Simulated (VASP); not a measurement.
# Bulk modulus, pressure derivative and an interpolated pressure for bcc niobium from the normalised-stress plot

Anyone who needs the pressure inside compressed niobium, or the volume it takes at a given pressure, needs an equation of state. A few computed pressures can supply one for the computed crystal, if a fit to them also gives the pressure at volumes between them. Its use for the real metal depends also on how well the calculation places the volume of zero pressure. Here six runs on the body-centred cubic crystal are used for the fit. A seventh is withheld as a test. All seven share one k mesh and one plane-wave cutoff.

| quantity | symbol | value | unit | origin |
| --- | --- | --- | --- | --- |
| volume an atom at the scale 0.98 | $V_{-}$ | 17.0432 | Å³ | computed [1] |
| pressure there (a third of the trace of the stress) | $P_{-}$ | 3.690 | GPa | computed [1] |
| volume an atom at the scale 1 | $V_{c}$ | 17.3910 | Å³ | computed [1] |
| pressure there (a third of the trace of the stress) | $P_{c}$ | 0.078 | GPa | computed [1] |
| volume an atom at the scale 1.02 | $V_{+}$ | 17.7388 | Å³ | computed [1] |
| pressure there (a third of the trace of the stress) | $P_{+}$ | −3.225 | GPa | computed [1] |
| volume an atom of the withheld run | $V^*$ | 16.6954 | Å³ | from the cell |

[1] Computed: VASP 6.6.1, plane waves and PAW, Kohn-Sham DFT, PBEsol.

## Student's solution (contains an error)

The volume of zero pressure comes first. A parabola through the three middle rows has at $V_c$ the slope

$$D_1=\frac{P_+-P_-}{V_+-V_-}=\frac{-3.225-3.690}{17.7388-17.0432}=-9.941\ \text{GPa/Å}^3$$

and the curvature

$$D_2=\frac{2}{0.6956}\left(\frac{-3.225-0.078}{0.3478}-\frac{0.078-3.690}{0.3478}\right)=2.55\ \text{GPa/Å}^6 .$$

Its zero, with the small quadratic term taken at the first estimate of the root, is

$$V_0=V_c-\frac{P_c}{D_1}-\frac{D_2}{2D_1}\left(\frac{P_c}{D_1}\right)^2=17.3910+\frac{0.078}{9.941}+\frac{2.55\,(0.007846)^2}{2\times 9.941}=17.3989\ \text{Å}^3 .$$

For each remaining row I form $f=[(V_0/V)^{2/3}-1]/2$ and $F=P/[3f(1+2f)^{5/2}]$. The row at $V_c$ is left out, because $P$ and $f$ both nearly vanish there.

Runs in the fit, with the Eulerian strain and the normalised stress; u = 100f less its mean, w = F less its mean; the sums of the last two columns are S_xx and S_xy (computed: VASP 6.6.1, plane waves and PAW, Kohn-Sham DFT, PBEsol):

| V (Å³ an atom) | P (GPa) | 100f | F (GPa) | u | w | u² | u·w |
| --- | --- | --- | --- | --- | --- | --- | --- |
| 16.3475 | 11.926 | 2.122 | 168.8 | 2.3206 | −3.92 | 5.385 | −9.097 |
| 17.0432 | 3.690 | 0.693 | 171.5 | 0.8916 | −1.22 | 0.795 | −1.088 |
| 17.7388 | −3.225 | −0.641 | 173.2 | −0.4424 | 0.48 | 0.196 | −0.212 |
| 18.0866 | −6.260 | −1.276 | 174.4 | −1.0774 | 1.68 | 1.161 | −1.810 |
| 18.4345 | −9.051 | −1.891 | 175.7 | −1.6924 | 2.98 | 2.864 | −5.043 |
| sum |  | −0.993 | 863.6 |  |  | 10.401 | −17.250 |
| mean |  | −0.1986 | 172.72 |  |  |  |  |

The least-squares line of $F$ against $100f$ has the slope and intercept

$$b=\frac{S_{xy}}{S_{xx}}=\frac{-17.250}{10.401}=-1.66\ \text{GPa},$$

$$B_0=\bar F-b\,\overline{100f}=172.72-(-1.66)(-0.1986)=172.39\ \text{GPa}.$$

The pressure derivative is

$$B'=4+\frac{2\times100\,b}{3B_0}=4-\frac{2\times100\times1.66}{3\times172.39}=3.36 .$$

The withheld volume is $V^*=16.6954$ Å³, so the pressure there is

$$P=B_0\,\frac{V_0-V^*}{V_0}=172.39\times\frac{17.3989-16.6954}{17.3989}=6.970\ \text{GPa}.$$

## Tutor's comments: the modulus is not constant

The work is sound up to the last line. That line is Hooke's law, which makes pressure linear in volume, although the line before it has just found that the modulus rises with pressure.

The fitted rows show the trouble. The outermost two lie almost equally far from $V_0$, about 1 Å³ below and above it, yet their pressures are 11.926 and −9.051 GPa.

There is also a quick bound. The withheld volume lies one step of 0.3478 Å³ below $V_-$. Continuing the chord from $V_c$ through $V_-$ by that step gives $3.690+3.612$, or about 7.3 GPa. Since $P(V)$ curves upwards, the true value must lie above this, and 6.970 GPa does not.

## From the strain energy to a straight line

The definition of $f$ gives $V=V_0(1+2f)^{-3/2}$, hence

$$\frac{dV}{df}=-3V_0(1+2f)^{-5/2},\qquad \frac{df}{dV}=-\frac{(1+2f)^{5/2}}{3V_0}.$$

Expand the energy about $V_0$, where the pressure vanishes and there is no linear term. The approximation is to stop after the cubic term:

$$E=E_0+A f^2(1+\xi f).$$

Then

$$P=-\frac{dE}{df}\frac{df}{dV}=\frac{2A}{3V_0}\,f(1+2f)^{5/2}\left(1+\tfrac32\xi f\right).$$

For small strain $f\approx(V_0-V)/3V_0$, and $P$ must become $B_0(V_0-V)/V_0=3B_0f$. This fixes $A=\tfrac92B_0V_0$.

To identify $\xi$, expand to second order:

$$P=3B_0\left[f+\left(5+\tfrac32\xi\right)f^2+\dots\right].$$

Since $V\,df/dV=-(1+2f)/3$, the modulus is

$$B=-V\frac{dP}{dV}=\frac{1+2f}{3}\frac{dP}{df}=B_0\left[1+(12+3\xi)f+\dots\right].$$

Dividing $dB/df$ by $dP/df$ at $f=0$ gives $B'=4+\xi$. Therefore

$$P=3B_0f(1+2f)^{5/2}\left[1+\tfrac32(B'-4)f\right],$$

$$F=\frac{P}{3f(1+2f)^{5/2}}=B_0+\tfrac32B_0(B'-4)f .$$

The intercept is $B_0$. A level line would mean $B'=4$; the falling line found here means less.

For the fit, minimise $\sum_i(F_i-a-bX_i)^2$ with $X=100f$. The derivative with respect to $a$ gives $a=\bar F-b\bar X$; with this inserted, the derivative with respect to $b$ gives $b=S_{xy}/S_{xx}$. As $dF/df=100b$, the student's expression for $B'$ follows.

## The withheld pressure, redone

The strain at $V^*$ is

$$100f^*=\frac{100}{2}\left[\left(\frac{17.3989}{16.6954}\right)^{2/3}-1\right]=1.395,$$

and the factor that turns $F$ into $P$ is

$$c^*=3\times0.01395\times(1.0279)^{5/2}=0.04483 .$$

The line then gives

$$P^*=c^*(B_0+b\times100f^*)=0.04483\,(172.39-1.66\times1.395)=7.624\ \text{GPa}.$$

With $B'$ fixed at 4 and the same intercept, the result would be

$$P^*_2=0.04483\times172.39=7.728\ \text{GPa}.$$

Hooke's law falls short of $P^*$ by about 9%. Roughly 2% comes from dividing by $V_0$ instead of the current volume: even a constant modulus, integrated from $-V\,dP/dV=B_0$, gives $B_0\ln(V_0/V)$. The rest is stiffening.

## Scatter about the line

Residuals of the line, F less (intercept + slope × 100f) (arithmetic):

| 100f | F | line | residual |
| --- | --- | --- | --- |
| 2.122 | 168.8 | 168.87 | −0.07 |
| 0.693 | 171.5 | 171.24 | 0.26 |
| −0.641 | 173.2 | 173.45 | −0.25 |
| −1.276 | 174.4 | 174.51 | −0.11 |
| −1.891 | 175.7 | 175.53 | 0.17 |

The root of the summed squared residuals over $n-2=3$ is $s=0.24$ GPa. There is no clear arc that would call for a term in $f^2$. The two largest residuals flank $V_0$ with opposite signs, as an error in $V_0$ of only about 0.0005 Å³ would produce. Rounding of $100f$ can add roughly 0.1 GPa in those two rows.

The standard error of $F$ at the withheld strain is

$$\sigma_{\rm pred}=0.24\sqrt{1+\frac15+\frac{(1.395+0.1986)^2}{10.401}}=0.29\ \text{GPa},$$

or, as a pressure, $\sigma_P=0.04483\times0.29=0.013$ GPa. The runs are deterministic, so this is a yardstick for misfit and for noise from point to point, not a probability. It does not cover errors that all the runs share through the functional, the k mesh and the plane-wave cutoff. At $V_c$, a relaxation on a coarser mesh, with the plane waves kept from its larger starting cell, ended at a pressure lower by several times $\sigma_P$.

| step | symbol | value | unit |
| --- | --- | --- | --- |
| slope of P in V at the middle row | $D_1$ | −9.941 | GPa/Å³ |
| curvature of P in V | $D_2$ | 2.55 | GPa/Å⁶ |
| volume of zero pressure | $V_0$ | 17.3989 | Å³ |
| slope of F in 100f | $b$ | −1.66 | GPa |
| bulk modulus, the intercept | $B_0$ | 172.39 | GPa |
| scatter about the line | $s$ | 0.24 | GPa |
| pressure derivative | $B'$ | 3.36 | – |
| 100f at the withheld volume | $100f^*$ | 1.395 | – |
| factor that turns F into P there | $c^*$ | 0.04483 | – |
| predicted pressure, third order | $P^*$ | 7.624 | GPa |
| predicted pressure with B' fixed at 4 (a level line at the intercept) | $P^*_{2}$ | 7.728 | GPa |
| standard error of F at the withheld strain | $\sigma_{\rm pred}$ | 0.29 | GPa |
| the same as a pressure | $\sigma_P$ | 0.013 | GPa |

| quantity | model | reference value | unit | model less reference |
| --- | --- | --- | --- | --- |
| pressure at the withheld volume, third-order line | 7.624 | 7.624 (a) | GPa | 0 (+0.0 %) |
| pressure there, second order (B' = 4) | 7.728 | 7.624 (a) | GPa | +0.10 (+1.4 %) |
| bulk modulus, against a third-order fit to the total energies of all seven volumes | 172.39 | 171.9 (b) | GPa | +0.49 (+0.3 %) |
| pressure derivative, against that fit | 3.36 | 2.73 (b) | – | +0.630 (+23 %) |
| volume of zero pressure, against the minimum of that fit | 17.3989 | 17.497 (b) | Å³ | −0.098 (−0.6 %) |
| bulk modulus, against measurement (experimental value at ambient conditions) | 172.39 | 169 (c) | GPa | +3.4 (+2.0 %) |

(a) Full calculation of the withheld volume, by VASP 6.6.1, plane waves and PAW, Kohn-Sham DFT, PBEsol.

(b) Full calculation: VASP 6.6.1, plane waves and PAW, Birch-Murnaghan fit, PBEsol.

(c) Measured: "Pressure effects on the electronic structure and superconductivity of (TaNb)$_{0.67}$(HfZrTi)$_{0.33}$ high entropy alloy" (2019, arXiv:1910.08312); literature value at ambient conditions.

## What the withheld run decides

The third-order line agrees with the computed stress at the withheld volume. This is an interpolation, with neighbours holding the curve on both sides, so it is a mild test of the law's form. For these stresses it still separates values of $B'$: setting it to 4 misses by 0.10 GPa, about eight times the yardstick. With $V_0$ and $B_0$ kept, the energy fit's 2.73 would miss by about as much on the other side. None of this rules out 4 for real niobium. The source of the measured modulus also gives a measured pressure derivative, which is not in the table above and is higher than both computed ones.

The modulus lies 2.0% above the measured 169 GPa, a literature value for ambient conditions. The two are not the same quantity. The measured crystal has zero-point motion and heat, while the computed lattice is static. The measured volume is also larger than $V_0$, by much more than the 0.098 Å³ that separates the two computed minima, and the modulus falls as the crystal expands. Taken at the measured volume, the computed modulus would lie below 169 GPa, so the 2.0% does not measure the error of the calculation.

## Stresses and energies give different curves

The fit to total energies puts the minimum 0.098 Å³ higher and gives a $B'$ lower by 0.63. Scatter and the error in $V_0$ move the plot's $B'$ by only a few hundredths, so the difference lies between the stresses and the energies themselves.

At a slope of about 10 GPa/Å³, the shift in volume amounts to a pressure offset of about 1 GPa. A finite plane-wave basis has the right sign. At fixed cutoff energy, a larger cell admits more plane waves, so on expansion the energy falls below that of a fixed set of waves, and its minimum lies further out; the stress theorem holds the set fixed and leaves this gain out. Smearing plays little part in this shift. The stress belongs to the free energy and the reference fit to energies extrapolated to zero smearing, but in the full calculation these two energies have nearly the same minimum.

A constant offset would hardly change $B'$. But a cubic error of some 0.4 meV an atom at the outermost volumes is enough to move the energy fit's $B'$ by 0.6, whereas 1 GPa acting over 1 Å³ is already 6 meV. So small differences between the energies matter here. The energy from the relaxation on the coarser mesh differs from the one used at $V_c$ by far more than 0.4 meV an atom. Only a part that varies with volume would alter $B'$, and since the mesh and the cutoff were not varied over the series, that part is unknown. The full calculation shows that the extrapolation to zero smearing makes up rather more than half of the gap in $B'$, and that the rest lies between the stresses and the free energies.

The close match of the two moduli is partly luck, because they belong to different volumes. Carried to the energy minimum, the plot's modulus would drop by about 3 GPa and lie some 2% below the reference.

For these stresses, then, the plot gives $B_0=172.4$ GPa, $B'=3.36$ and 7.624 GPa at the withheld volume. The pressure is secure as an interpolation of the stresses, but it keeps their offset of about 1 GPa from the energies. Nor is it the pressure of real niobium at 16.6954 Å³. The real crystal starts from a larger volume and must be compressed further to get there, which takes a pressure higher by much more than 1 GPa. At a slope of about 10 GPa/Å³, every 0.1 Å³ by which $V_0$ is too small takes about 1 GPa off the result. $B'$ as a property of niobium is much less secure.

## Range of the formula

The line is supported here for strains from about −0.02 to +0.02, in a static, pure, bulk bcc crystal under hydrostatic pressure. Very close to $V_0$, the error in $V_0$ swamps $F$. At stronger compression a term in $f^2$ enters, and a change of crystal structure would require a new curve. Under large expansion the modulus falls towards zero and the lattice loses its stability.

For a real crystal, zero-point pressure and, at finite temperature, thermal pressure must be added. They close only part of the gap between $V_0$ and the measured volume, so the curve should not be used to read a real pressure from a measured volume. Alloying or dissolved gas changes $V_0$, $B_0$ and $B'$, and in very small particles surface stress adds to the applied pressure.

Measured cost of this study's runs, whether or not they are used above (VASP, PBEsol, Nb, 1 atom, cutoff 400 eV), all on 2 MPI ranks of AMD EPYC 7R43 (Zen 3), shared host:

| run | k-mesh | runs | wall time |
| --- | --- | --- | --- |
| cell relaxation | 9×9×9 | 1 | 21 s |
| cell relaxation | 10×10×10 | 1 | 9.2 s |
| SCF | 10×10×10 | 8 | 6.8 to 8.8 s each |
| SCF and bands | 10×10×10 | 1 | 18 s |
| SCF and DOS | 14×14×14 | 1 | 20 s |
| relaxation of atoms (altered settings) | 10×10×10 | 1 | 7.8 s |

[Starting structures of one or more of these runs were taken from the Crystallography Open Database.]
